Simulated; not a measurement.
Below: the electronic bands of CdF2 (model structure).

Computed with an electronic-structure code: DFT, PBE, plane-wave PAW, default files, scalar-relativistic, ground state. Settings: cutoff 420 eV, 7×7×1 k-mesh, Fermi-Dirac occupations, smearing width 0.05 eV, k spacing 0.25 Å⁻¹, paw, geometry relaxed. The program's warnings: xc potential rough in thin density.

Electronic bands along the path, in eV, zero at the Fermi level; v1 is the highest filled band, c1 the lowest empty one:

```
  point     v4     v3     v2     v1    c1    c2    c3    c4
      M  -3.04  -2.62  -2.54  -2.54  5.94  7.36  7.36  8.58
halfway  -3.04  -2.46  -2.46  -2.04  3.48  6.33  7.52  8.35
      Γ  -3.08  -2.23  -2.23  -2.11  1.84  5.04  6.35  7.16
halfway  -3.02  -2.48  -2.27  -2.01  2.70  5.68  6.94  7.77
      X  -2.81  -2.59  -2.34  -2.03  3.96  6.49  6.82  8.33
halfway  -3.18  -2.57  -2.44  -2.18  4.70  6.86  7.46  8.98
      M  -3.04  -2.62  -2.54  -2.54  5.94  7.36  7.36  8.58
```

What are the main numbers here, and why do they look so?

The 34 valence electrons fill 17 bands exactly, which allows a gap. On this path the gap is indirect, 3.82 eV, with the valence top between M and Γ and the conduction bottom at Γ. The least direct gap is 3.95 eV.

Cost of the run (SCF and bands, PBE, CdF2, 3 atoms, k-mesh 7×7×1, cutoff 420 eV): 1.8 s of wall time on 4 threads of AMD EPYC 9R45 (Zen 5), shared host.

[Logs are printed without paths, hosts, clocks, repeated set-up lines and the standing remarks that a program may print on its own settings, such as how far it seeks lower states.]

[Hosts, paths, dates, database ids (printed as entryN), source tags and the programs' standing remarks are cut or masked in the printed files.]
